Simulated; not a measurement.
# K (bcc): relaxation for a chemical potential

A reference phase for chemical potentials: K (bcc).

Method: plane-wave PAW DFT, r2SCAN; relaxation of a reference phase for chemical potentials; PAW set soft_1.

The database entry behind the starting cell lists a temperature near 5 K, so it need not match the best structure at ambient conditions.

## 1. The starting structure

The structure is cubic, space group Im-3m (No. 229). Conventional cell: a = 5.225 Å, b = 5.225 Å, c = 5.225 Å, α = 90.00°, β = 90.00°, γ = 90.00°. Nearest to K lie 8 K at 4.52 Å.

Coordinates:

```cif
data_structure
_symmetry_space_group_name_H-M 'Im-3m'
_symmetry_Int_Tables_number 229
_cell_length_a 5.2250
_cell_length_b 5.2250
_cell_length_c 5.2250
_cell_angle_alpha 90.000
_cell_angle_beta 90.000
_cell_angle_gamma 90.000
_cell_volume 142.65
loop_
_atom_site_label
_atom_site_type_symbol
_atom_site_symmetry_multiplicity
_atom_site_Wyckoff_symbol
_atom_site_fract_x
_atom_site_fract_y
_atom_site_fract_z
_atom_site_occupancy
K1 K 2 a 0.00000 0.00000 0.00000 1
```

## 2. Reference phase

Cell and atoms are relaxed together, until forces and stress fall under their thresholds.

Contents of K.r2scan/input.yaml:

```yaml
crystal:
  lattice:
    - [-2.6125, 2.6125, 2.6125]
    - [2.6125, -2.6125, 2.6125]
    - [2.6125, 2.6125, -2.6125]
  atoms:
    - { symbol: K, position: [0.0, 0.0, 0.0] }
basis:
  ecutwfc: 500
  xc_grid: 2
hamiltonian:
  xc: r2scan
  pseudopotentials: { kind: paw, paw: { folder: soft_1 } }
kpoints:
  mp_grid: { grid: [11, 11, 11] }
scf:
  occupations: { method: fermi_dirac, width: 0.05 }
  max_iter: 150
output:
  forces: true
  stress: true
relax:
  f_tol: 0.01
  max_steps: 60
  cell: {}
checkpoint:
  write: "../K.r2scan.run"
  compress: false
  write_wavefunctions: false
  write_every: 100000
```

On the command line:

```console
$ dft run input.yaml --threads 4 --pin off --max-ram 13189MiB --backend cpu --events-out ev --progress --plain --runs-dir out
```

Numbers of over 12 decimals in the logs are rounded to 6 here.

What it wrote:

```text
[... repeated set-up lines and file paths are left out, and long positions are rounded to six places ...]
Engine: dft, x86_64-unknown-linux-gnu
Pseudopotentials: kind: paw
Pseudopotential: K, paw, valence charge 9, recommended cutoff 500 eV (meta_gga), soft_1/K.paw
Functional definition: r2SCAN
  parameter k0 = 0.174
  parameter k1 = 0.065
  parameter a1 = 4.9479
  exchange = r2scan_x(k0 = k0, k1 = k1, a1 = a1)
  correlation = r2scan_c
Crystal: 1 atoms, lattice volume = 71.323 Å³
Basis set: ecut = 500 eV, 1865 PW (Γ), exchange–correlation on 72×72×72 points (8 copies of the dense FFT grid, shifted against one another)
Bands: 9, of which v1, the nominal top of the filled ones, is band 5 counted from 1 (4 counted from 0)
Symmetry: 48 space group operations
Space group: Im-3m (ITA 229), of the structure as read, at distance tolerance 4.1e-5 Å
k-points: 56 of 1331
Non-local potential: K, projectors of the file, l = 0: 3, l = 1: 2, l = 2: 2
PAW form: soft (Blöchl's): semilocal exchange-correlation on the pseudo side does not see the compensation charge
PAW frozen core: K, regenerated for the run's functional (the file was generated under x = pbe(κ = 0.804, μ = 0.219515), c = pbe(β = 0.066725))
PAW one-centre angular grid: K, 302 points (default); XC on 160 Gauss nodes
Initial density: superposition of atomic densities (chi_scale 0.1, normalization cell)
Initial wavefunctions: pseudopotential atomic-orbital guess
Functional: x = r2scan, c = r2scan; τ floored in thin density (d = 2e-4 eV/Å³)
iter 1 solved again at ethr=3.05e-4 eV; its pass at ethr=3.10e-3 eV (dr2=2.74e-2 eV) is discarded
SCF iter   1: F=—  HF=-1542.477524 eV  |F-HF|=—  |Δ(HF+E_count)|=         —  Δρ=4.65e-3  dr2=2.66e-2  dr2_τ=6.04e-4  ethr=3.05e-4  ⟨swp⟩=1.0  Hψ=4816  notcnv=0
preconditioner: auto → Kerker (q_TF=auto, 1.932 Å⁻¹)  [metal: Δε(μ)=0.100 eV  Ē_g=4.551 eV  σ=0.050 eV  W_gap=0.46  n_scr=12 (ndim 8)  ℏωp=4.4 eV  f_vac=0.000  D(μ)=0.57/eV (n_scr^D=0)]
SCF iter   2: F=—  HF=-1542.478696 eV  |F-HF|=—  |Δ(HF+E_count)|=   1.17e-3  Δρ=2.64e-3  dr2=1.21e-2  dr2_τ=1.10e-4  ethr=2.95e-4  ⟨swp⟩=2.5  Hψ=849  notcnv=0
SCF iter   3: F=—  HF=-1542.479261 eV  |F-HF|=—  |Δ(HF+E_count)|=   5.64e-4  Δρ=9.46e-4  dr2=1.30e-3  dr2_τ=4.74e-5  ethr=1.35e-4  ⟨swp⟩=2.3  Hψ=962  notcnv=0
SCF iter   4: F=—  HF=-1542.479888 eV  |F-HF|=—  |Δ(HF+E_count)|=   6.27e-4  Δρ=1.21e-4  dr2=9.92e-6  dr2_τ=9.85e-7  ethr=1.45e-5  ⟨swp⟩=2.0  Hψ=952  notcnv=0
SCF iter   5: F=—  HF=-1542.479896 eV  |F-HF|=—  |Δ(HF+E_count)|=   7.74e-6  Δρ=3.05e-5  dr2=4.49e-7  dr2_τ=9.53e-8  ethr=1.10e-7  ⟨swp⟩=2.0  Hψ=759  notcnv=0
SCF iter   6: F=-1542.479897 eV  HF=-1542.479897 eV  |F-HF|=4.10e-8  |Δ(HF+E_count)|=   6.69e-7  Δρ=5.55e-6  dr2=3.07e-8  dr2_τ=1.89e-9  ethr=1.11e-9  ⟨swp⟩=4.5  Hψ=1524  notcnv=0
SCF 1 converged in 6 iterations: F = -1542.479897 eV  dr2 = 3.07e-8
  greatest PAW one-centre occupation: 0.990 electrons in one spin orbital (limit 2), on the K atom at site 0 (counted from 0), in its partial waves of l = 0
relax step   1: F+E_penalty+E_count = -1542.47989657 eV  Δ(F+E_penalty+E_count) = +0.000e0 eV  max|allowed force component| = 0.000e0 eV/Å  Δτ_max = 0.0000 Å  P = +0.270 GPa  Ω = 71.323 Å³  (6 SCF iters, dr2 threshold 1.00e-7 eV, accepted)
[... the SCF cycles and remarks between the steps are left out from here to the last step ...]
relax step   2: F+E_penalty+E_count = -1542.48078825 eV  Δ(F+E_penalty+E_count) = -8.917e-4 eV  max|allowed force component| = 0.000e0 eV/Å  Δτ_max = 0.0000 Å  P = +0.235 GPa  Ω = 71.898 Å³  energy of the carried Pulay correction = -1.467e-5 eV  (4 SCF iters, dr2 threshold 1.00e-7 eV, accepted)
relax step   3: F+E_penalty+E_count = -1542.48381434 eV  Δ(F+E_penalty+E_count) = -3.026e-3 eV  max|allowed force component| = 0.000e0 eV/Å  Δτ_max = 0.0000 Å  P = +0.018 GPa  Ω = 76.002 Å³  energy of the carried Pulay correction = -1.161e-4 eV  (8 SCF iters, dr2 threshold 1.00e-7 eV, accepted)
Initial wavefunctions: pseudopotential atomic-orbital guess (no wavefunctions were taken with the density)
iter 1 solved again at ethr=7.26e-8 eV; its pass at ethr=3.10e-3 eV (dr2=6.54e-6 eV) is discarded
SCF iter   1: F=—  HF=-1542.483947 eV  |F-HF|=—  |Δ(HF+E_count)|=         —  Δρ=5.11e-5  dr2=2.28e-7  dr2_τ=8.79e-7  ethr=7.26e-8  ⟨swp⟩=3.2  Hψ=5549  notcnv=0
SCF iter   2: F=—  HF=-1542.483948 eV  |F-HF|=—  |Δ(HF+E_count)|=   1.19e-6  Δρ=2.70e-5  dr2=7.46e-8  dr2_τ=5.38e-8  ethr=2.53e-9  ⟨swp⟩=2.0  Hψ=716  notcnv=0
SCF iter   3: F=—  HF=-1542.483948 eV  |F-HF|=—  |Δ(HF+E_count)|=   1.92e-8  Δρ=1.71e-6  dr2=1.28e-9  dr2_τ=6.82e-10  ethr=8.29e-10  ⟨swp⟩=2.0  Hψ=766  notcnv=0
SCF iter   4: F=—  HF=-1542.483948 eV  |F-HF|=—  |Δ(HF+E_count)|=   6.17e-9  Δρ=5.80e-7  dr2=2.84e-10  dr2_τ=2.42e-11  ethr=1.42e-11  ⟨swp⟩=2.0  Hψ=766  notcnv=0
SCF iter   5: F=—  HF=-1542.483948 eV  |F-HF|=—  |Δ(HF+E_count)|=  2.23e-10  Δρ=1.11e-7  dr2=2.27e-11  dr2_τ=1.31e-12  ethr=3.15e-12  ⟨swp⟩=2.0  Hψ=706  notcnv=0
SCF iter   6: F=-1542.483948 eV  HF=-1542.483948 eV  |F-HF|=0.00e0  |Δ(HF+E_count)|=  1.84e-11  Δρ=3.14e-8  dr2=8.09e-13  dr2_τ=5.58e-14  ethr=1.00e-12  ⟨swp⟩=4.9  Hψ=1597  notcnv=0
SCF 4 converged in 6 iterations: F = -1542.483948 eV  dr2 = 8.09e-13
relax step   4: F+E_penalty+E_count = -1542.48394800 eV  Δ(F+E_penalty+E_count) = -1.337e-4 eV  max|allowed force component| = 0.000e0 eV/Å  Δτ_max = 0.0000 Å  P = +0.019 GPa  Ω = 76.002 Å³  stress off target by 1.94e-2 GPa  SCF on the basis re-selected at this cell (its energy is not comparable with the rows above)  (6 SCF iters)
basis re-selected at this cell: Δ(F+E_penalty+E_count) = -1.337e-4 eV, ΔP = +0.001 GPa vs the last step (what re-selecting the basis moved, of the pressure what is left beyond the Pulay correction that the steps carried, after the strain that the cell walked [...]
SCF converged after 6 iterations
Free energy (F): -1542.483948 eV
Harris-Foulkes:  -1542.483948 eV  (|F-HF|=0.00e0)
Internal energy: -1542.478812 eV  (E = F + TS)
E sigma→0 (E₀):  -1542.481380 eV
Entropy (-TS):   -0.005136 eV (-5.136 meV/atom)
Fermi energy:    1.701632 eV
--- Per-component energies (eV) ---
  E_band       = -150.765156
  E_kinetic    = 252.776058
  E_local      = -761.892725  (includes V_loc(G=0)·N_el)
  E_nonlocal   = 12.898521
  E_hartree    = 272.206072
  E_xc         = -132.484242
  E_vxc        = -184.557424  (∫ρ·V_xc dr)
  E_paw        = -788.108900  (= ΣΔE_a)
  E_vpaw       = -25.625575  (= ΣTr[D̂ρ^β])
  E_aug_tail   = -0.000003  (compensation charges beyond the density's cutoff)
  E_vtau       = 11.223864  (kinetic-family band-sum trace: ∫τ·v_τ [+ j·A + Jᵃ·Aᵃ] dr)
  E_ewald      = -397.677409
  E_core_change = -0.196185  (= ΣΔE_core)
  E_smearing   = -0.005136  (= −TS)
  E_closure    = 0.000000  (closes the sum)
  Σ components = -1542.483948   (vs F -1542.483948, Δ=0.00e0)
--- Forces (eV/Å), atoms counted from 1 ---
  atom   1  K      0.00000000    -0.00000000    -0.00000000
  max |Σ_I F_I| component: 2.63e-31 eV/Å
--- Stress (GPa, compression-positive) ---
        0.019362       0.000000       0.000000
        0.000000       0.019362       0.000000
       -0.000000      -0.000000       0.019362
  P = ⅓ Tr σ = 0.0194 GPa (0.194 kbar)
--- Relaxed structure (3 steps of the walk, 3 accepted, 1 SCFs on fresh bases) ---
  F+E_penalty+E_count = -1542.48394800 eV   max|allowed force component| = 0.000e0 eV/Å   (the final SCF, on the basis selected at the relaxed cell)
  cell:  # Å, volume = 76.0024 Å³
    - [-2.668430, 2.668430, 2.668430]
    - [2.668430, -2.668430, 2.668430]
    - [2.668430, 2.668430, -2.668430]
  atoms:
    - { symbol: K, position: [0.0, 0.0, 0.0] }
```

Wall time 3.9 s (4 threads of Intel Xeon Platinum 8488C (Sapphire Rapids), shared host); peak memory 0.47 GiB; 11 s of CPU time.

The steps of the relaxation:

```
step  energy less that of the first step (eV)  largest force component (eV/Å)  pressure (GPa)  volume (Å³)
   1                                   0.0000                          0.0000            0.27        71.32
   2                                  -0.0009                          0.0000            0.24        71.90
   3                                  -0.0039                          0.0000            0.02        76.00
  4*                                  -0.0041                          0.0000            0.02        76.00
```

Relaxation steps marked * repeat the geometry before them on a plane-wave basis chosen anew for their cell, so energy and pressure can jump there.

```
conventional cell, symmetrised  before  after  change
                         a (Å)   5.225  5.337  +2.1 %
                         b (Å)   5.225  5.337  +2.1 %
                         c (Å)   5.225  5.337  +2.1 %
              volume (Å³/atom)   71.32  76.00  +6.6 %
```

Final coordinates:

```cif
data_structure
_symmetry_space_group_name_H-M 'P 1'
_symmetry_Int_Tables_number 1
_cell_length_a 4.6219
_cell_length_b 4.6219
_cell_length_c 4.6219
_cell_angle_alpha 109.471
_cell_angle_beta 109.471
_cell_angle_gamma 109.471
_cell_volume 76.00
loop_
_atom_site_label
_atom_site_type_symbol
_atom_site_fract_x
_atom_site_fract_y
_atom_site_fract_z
_atom_site_occupancy
K1 K 0.00000 0.00000 0.00000 1
```

Numbers from this step:

| Property | Result |
| --- | --- |
| energy per atom on the program's zero | -1542.4814 eV |

The relaxation ends with a pressure of 0.02 GPa.

## 3. Results

| Quantity | Value |
| --- | --- |
| volume per atom, start and end | 71.32 and 76.00 Å³ |
| cell vectors at the end, lengths | 4.622, 4.622, 4.622 Å |

In words: The cell grew by 6.6 % in volume. The energy per atom is on the program's own zero and has a meaning only in differences between runs alike.

[Logs are printed without paths, hosts, clocks, repeated set-up lines and the standing remarks that a program may print on its own settings, such as how far it seeks lower states.]

[Elemental Th, Pa, Ac and Ra were run at their measured lattice, without relaxation.]

[Hosts, paths, dates, database ids (printed as entryN), source tags and the programs' standing remarks are cut or masked in the printed files.]
